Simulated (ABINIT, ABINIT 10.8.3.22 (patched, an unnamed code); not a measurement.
# A GW chain in ABINIT: Be2C (Fm-3m)

Wanted: ground state, empty states, screening and self-energy for Be2C (Fm-3m).

Calculated with ABINIT 10.8.3.22 (patched build); PBE and many-body steps on it, plane waves.

The database entry behind the starting cell differs from later determinations by our own check (0.1 to 0.3 % short, probably kX units), so it need not match the best structure at ambient conditions.

## Step 1: Set-up

Symmetry: Fm-3m, No. 225, cubic system. The conventional cell has a = 4.330 Å, b = 4.330 Å, c = 4.330 Å, α = 90.00°, β = 90.00°, γ = 90.00°. Nearest to Be lie 4 C at 1.87 Å. C has 8 Be at 1.87 Å nearest. Farther neighbours are not listed.

Coordinates:

```cif
data_structure
_symmetry_space_group_name_H-M 'Fm-3m'
_symmetry_Int_Tables_number 225
_cell_length_a 4.3300
_cell_length_b 4.3300
_cell_length_c 4.3300
_cell_angle_alpha 90.000
_cell_angle_beta 90.000
_cell_angle_gamma 90.000
_cell_volume 81.18
loop_
_atom_site_label
_atom_site_type_symbol
_atom_site_symmetry_multiplicity
_atom_site_Wyckoff_symbol
_atom_site_fract_x
_atom_site_fract_y
_atom_site_fract_z
_atom_site_occupancy
Be1 Be 8 c 0.25000 0.75000 0.75000 1
C1 C 4 a 0.00000 0.00000 0.00000 1
```

The cell and positions come from the Crystallography Open Database and are kept as given unless a step says otherwise.

## Step 2: Ground state

This step: ABINIT 10.8.3.22 (patched build); DFT, PBE, plane waves, norm-conserving pseudopotentials.

The ground-state density comes first.

Input file run.abi:

```
acell 3*1.0 Angstrom
rprim 
  -0.000000000000 2.165000000000 2.165000000000
  2.165000000000 0.000000000000 2.165000000000
  2.165000000000 2.165000000000 -0.000000000000
ntypat 2
znucl 4 6
natom 3
typat 1 1 2
xred 
  0.250000000000 0.250000000000 0.250000000000
  0.750000000000 0.750000000000 0.750000000000
  0.000000000000 0.000000000000 0.000000000000
pp_dirpath "pseudos"
pseudos "Be.upf, C.upf"
ecut 38
ngkpt 8 8 8
nshiftk 1
shiftk 0 0 0
kptopt 1
chksymbreak 0
nband 11
occopt 1
tolvrs 1e-10
nstep 60
prtwf 0
optforces 0
optstress 0
indata_prefix "in"
outdata_prefix "out"
tmpdata_prefix "tmp"
```

Launch:

```console
abinit run.abi > log
```

Numbers of over 12 decimals in the logs are rounded to 6 here.

What it wrote:

```text
.Version 10.8.3.22 of ABINIT. v10.8.2 released Aug 2026.

 Symmetries : space group Fm -3 m (#225); Bravais cF (face-center cubic)
================================================================================
 Values of the parameters that define the memory need of the present run
     intxc =       0    ionmov =       0      iscf =       7    lmnmax =       4
     lnmax =       4     mgfft =      36  mpssoang =       2    mqgrid =    3001
     natom =       3  nloc_mem =       1    nspden =       1   nspinor =       1
    nsppol =       1      nsym =      48    n1xccc =    2501    ntypat =       2
    occopt =       1   xclevel =       2
-    mband =          11        mffmem =           1         mkmem =          29
       mpw =        1543          nfft =       46656          nkpt =          29
================================================================================
  Rough estimation (10% accuracy) of disk space for files :
================================================================================

--------------------------------------------------------------------------------
------------- Echo of variables that govern the present computation ------------
--------------------------------------------------------------------------------
 -outvars: echo values of preprocessed input variables --------
            acell      1.8897261259E+00  1.8897261259E+00  1.8897261259E+00 Bohr

      chksymbreak           0
             ecut      3.80000000E+01 Hartree
-          fftalg         112

              ixc     -101130
              kpt      0.00000000E+00  0.00000000E+00  0.00000000E+00
                       1.25000000E-01  0.00000000E+00  0.00000000E+00
                       2.50000000E-01  0.00000000E+00  0.00000000E+00
                       3.75000000E-01  0.00000000E+00  0.00000000E+00
                       5.00000000E-01  0.00000000E+00  0.00000000E+00
                       1.25000000E-01  1.25000000E-01  0.00000000E+00
                       2.50000000E-01  1.25000000E-01  0.00000000E+00
                       3.75000000E-01  1.25000000E-01  0.00000000E+00
                       5.00000000E-01  1.25000000E-01  0.00000000E+00
   [... 18 further rows ...]
                      -3.75000000E-01  5.00000000E-01  1.25000000E-01
                      -2.50000000E-01  5.00000000E-01  2.50000000E-01
         kptrlatt        8    0    0      0    8    0      0    0    8
          kptrlen      4.62872898E+01
P           mkmem          29
            natom           3
            nband          11
            ngfft          36      36      36
             nkpt          29
            nstep          60
             nsym          48
           ntypat           2
              occ      2.000000  2.000000  2.000000  2.000000  2.000000  2.000000
                       0.000000  0.000000  0.000000  0.000000  0.000000
        optforces           0
        optstress           0
            prtwf           0
            rprim     -0.0000000000E+00  2.1650000000E+00  2.1650000000E+00
[...]
spgroup         225

           tolvrs      1.00000000E-10

             xred      2.5000000000E-01  2.5000000000E-01  2.5000000000E-01
[...]
znucl        4.00000    6.00000

================================================================================

 chkinp: Checking input parameters for consistency.

================================================================================
== DATASET  1 ==================================================================
-   mpi_nproc: 1, omp_nthreads: -1 (-1 if OMP is not activated)

--- !DatasetInfo
iteration_state: {dtset: 1, }
dimensions: {natom: 3, nkpt: 29, mband: 11, nsppol: 1, nspinor: 1, nspden: 1, mpw: 1543, }
cutoff_energies: {ecut:  38.0, pawecutdg:  -1.0, }
electrons: {nelect:   1.20000000E+01, charge:   0.00000000E+00, occopt:   1.00000000E+00, tsmear:   1.00000000E-02, }

 Real(R)+Recip(G) space primitive vectors, cartesian coordinates (Bohr,Bohr^-1):
 R(1)=  0.0000000  4.0912571  4.0912571  G(1)= -0.1222118  0.1222118  0.1222118
 R(2)=  4.0912571  0.0000000  4.0912571  G(2)=  0.1222118 -0.1222118  0.1222118
 R(3)=  4.0912571  4.0912571  0.0000000  G(3)=  0.1222118  0.1222118 -0.1222118
 Unit cell volume ucvol=  1.3696207E+02 bohr^3
 Angles (23,13,12)=  6.00000000E+01  6.00000000E+01  6.00000000E+01 degrees

 getcut: wavevector=  0.0000  0.0000  0.0000  ngfft=  36  36  36
         ecut(hartree)=     38.000   => boxcut(ratio)=   2.24220

 getcut : COMMENT -
  Note that boxcut > 2.2 ; recall that boxcut=Gcut(box)/Gcut(sphere) = 2
  is sufficient for exact treatment of convolution.
  Such a large boxcut is a waste : you could raise ecut
  e.g. ecut=   47.760760 Hartrees makes boxcut=2

--- Pseudopotential description ------------------------------------------------
- Be Generated using ONCVPSP code by D. R. Hamann
-  4.00000   4.00000  171031                  znucl, zion, pspdat
12 -101130 1 -1 1358                          pspcod,pspxc,lmax,lloc,mmax
     nproj     2     2
  pspatm : epsatm=    3.09777737
         --- l  ekb(1:nproj) -->
[...]
pspatm: atomic psp has been read  and splines computed

- C Generated using ONCVPSP code by D. R. Hamann
-  6.00000   4.00000  171031                  znucl, zion, pspdat
12 -101130 1 -1 1248                          pspcod,pspxc,lmax,lloc,mmax
     nproj     2     2
  pspatm : epsatm=    4.31346680
         --- l  ekb(1:nproj) -->
[...]
pspatm: atomic psp has been read  and splines computed

   1.26108258E+02                                ecore*ucvol(ha*bohr**3)
--------------------------------------------------------------------------------

_setup2: Arith. and geom. avg. npw (full set) are    1532.420    1532.402

================================================================================

--- !BeginCycle
iteration_state: {dtset: 1, }
solver: {iscf: 7, nstep: 60, nline: 4, wfoptalg: 0, }
tolerances: {tolvrs: 1.00E-10, }

     iter   Etot(hartree)      deltaE(h)  residm     vres2
 ETOT  1  -33.876327774370    -3.388E+01 1.415E-01 2.865E+02
 ETOT  2  -33.937921839514    -6.159E-02 3.205E-03 1.188E+02
 ETOT  3  -33.958810417923    -2.089E-02 2.752E-02 2.634E-01
 ETOT  4  -33.958859486374    -4.907E-05 1.546E-03 5.140E-03
 ETOT  5  -33.958859744607    -2.582E-07 5.796E-04 1.305E-04
 ETOT  6  -33.958859755113    -1.051E-08 1.151E-03 9.206E-07
 ETOT  7  -33.958859755224    -1.107E-10 1.842E-04 3.145E-08
 ETOT  8  -33.958859755230    -6.182E-12 4.699E-04 2.212E-10
 ETOT  9  -33.958859755229     8.029E-13 5.593E-05 4.790E-13

 At SCF step    9       vres2   =  4.79E-13 < tolvrs=  1.00E-10 =>converged.

--- !ResultsGS
iteration_state: {dtset: 1, }
comment   : Summary of ground state results
lattice_vectors:
- [ -0.0000000,   4.0912571,   4.0912571, ]
- [  4.0912571,   0.0000000,   4.0912571, ]
- [  4.0912571,   4.0912571,  -0.0000000, ]
lattice_lengths: [   5.78591,    5.78591,    5.78591, ]
lattice_angles: [ 60.000,  60.000,  60.000, ] # degrees, (23, 13, 12)
lattice_volume:   1.3696207E+02
convergence: {deltae:  8.029E-13, res2:  4.790E-13, residm:  5.593E-05, diffor:  0.000E+00, }
etotal    :  -3.39588598E+01
entropy   :   0.00000000E+00
fermie    :   2.94541807E-01
cartesian_stress_tensor: null
pressure_GPa: null
xred      :
- [  2.5000E-01,   2.5000E-01,   2.5000E-01, Be]
- [  7.5000E-01,   7.5000E-01,   7.5000E-01, Be]
- [  0.0000E+00,   0.0000E+00,   0.0000E+00,  C]
cartesian_forces: null
force_length_stats: {min: null, max: null, mean: null, }

 Integrated electronic density in atomic spheres:
 ------------------------------------------------
 Atom  Sphere_radius  Integrated_density
[...]
3        2.00000          4.16436411
================================================================================

 ----iterations are completed or convergence reached----

 Mean square residual over all n,k,spin=   21.774E-08; max=  55.930E-06
 reduced coordinates (array xred) for    3 atoms
       0.250000000000      0.250000000000      0.250000000000
       0.750000000000      0.750000000000      0.750000000000
       0.000000000000      0.000000000000      0.000000000000
 rms dE/dt=  0.0000E+00; max dE/dt=  0.0000E+00; dE/dt below (all hartree)
    1       0.000000000000      0.000000000000      0.000000000000
    2       0.000000000000      0.000000000000      0.000000000000
    3       0.000000000000      0.000000000000      0.000000000000

 cartesian coordinates (angstrom) at end:
    1      1.082500     1.082500     1.082500
    2      3.247500     3.247500     3.247500
    3      0.000000     0.000000     0.000000
 length scales=  1.889726125908  1.889726125908  1.889726125908 bohr
              =  1.000000000000  1.000000000000  1.000000000000 angstroms
 prteigrs : about to open file out_EIG
 Fermi (or HOMO) energy (hartree) =   0.29454   Average Vxc (hartree)=  -0.43701
 Eigenvalues (hartree) for nkpt=  29  k points:
 kpt#   1, nband= 11, wtk=  0.00195, kpt=  0.0000  0.0000  0.0000 (reduced coord)
  -3.36647   -3.36509   -0.25755    0.29454    0.29454    0.29454    0.44785    0.44785
   0.44785    0.54267    0.77960
 prteigrs : prtvol=0 or 1, do not print more k-points.

--- !EnergyTerms
iteration_state     : {dtset: 1, }
comment             : Components of total free energy in Hartree
kinetic             :  2.17259449550196E+01
hartree             :  4.81700641308866E+00
xc                  : -7.11266703448504E+00
Ewald energy        : -1.87148307518266E+01
psp_core            :  9.20753181585837E-01
local_psp           : -1.75604525481356E+01
non_local_psp       : -1.80346139704760E+01
total_energy        : -3.39588597552291E+01
total_energy_eV     : -9.24067649272639E+02
band_energy         : -1.29967872574034E+01

== END DATASET(S) ==============================================================
================================================================================

 -outvars: echo values of variables after computation  --------
           etotal     -3.3958859755E+01
            nband          11
             nkpt          29
          spgroup         225
 [... the other variables as echoed above ...]

 Calculation completed.
```

It took 12 s on 1 MPI rank of Arm Neoverse V2, shared host; peak memory 0.07 GiB.

This step gave:

* total energy: -924.0676 eV
* gap: 1.174 eV
* k of the valence top: 0, 0, 0
* k of the conduction bottom: 0.5, 0.5, 0
* least direct gap: 4.172 eV

The gap is indirect, with the least direct gap 3.00 eV higher.

(Continued in part 2 of 3.)

[Paths, hosts, dates, memory and timing lines, banners, echoed tables and standing remarks are left out of the program output.]

[Logs are printed without paths, hosts, clocks, repeated set-up lines and the standing remarks that a program may print on its own settings, such as how far it seeks lower states.]

[Runs of the session that timed out or met a known fault of the program may be left out.]

[Hosts, paths, dates, database ids (printed as entryN), source tags and the programs' standing remarks are cut or masked in the printed files.]

[G0W0 gaps are taken among the corrected bands and points alone; a level outside them can change the order at an edge.]

[Where the unnamed code stands beside ABINIT at settings called matched, ABINIT's density can come from a denser mesh and the files from another edition; pairs whose starting gaps differed by over 0.03 eV were left out, so agreement reads better than it is.]
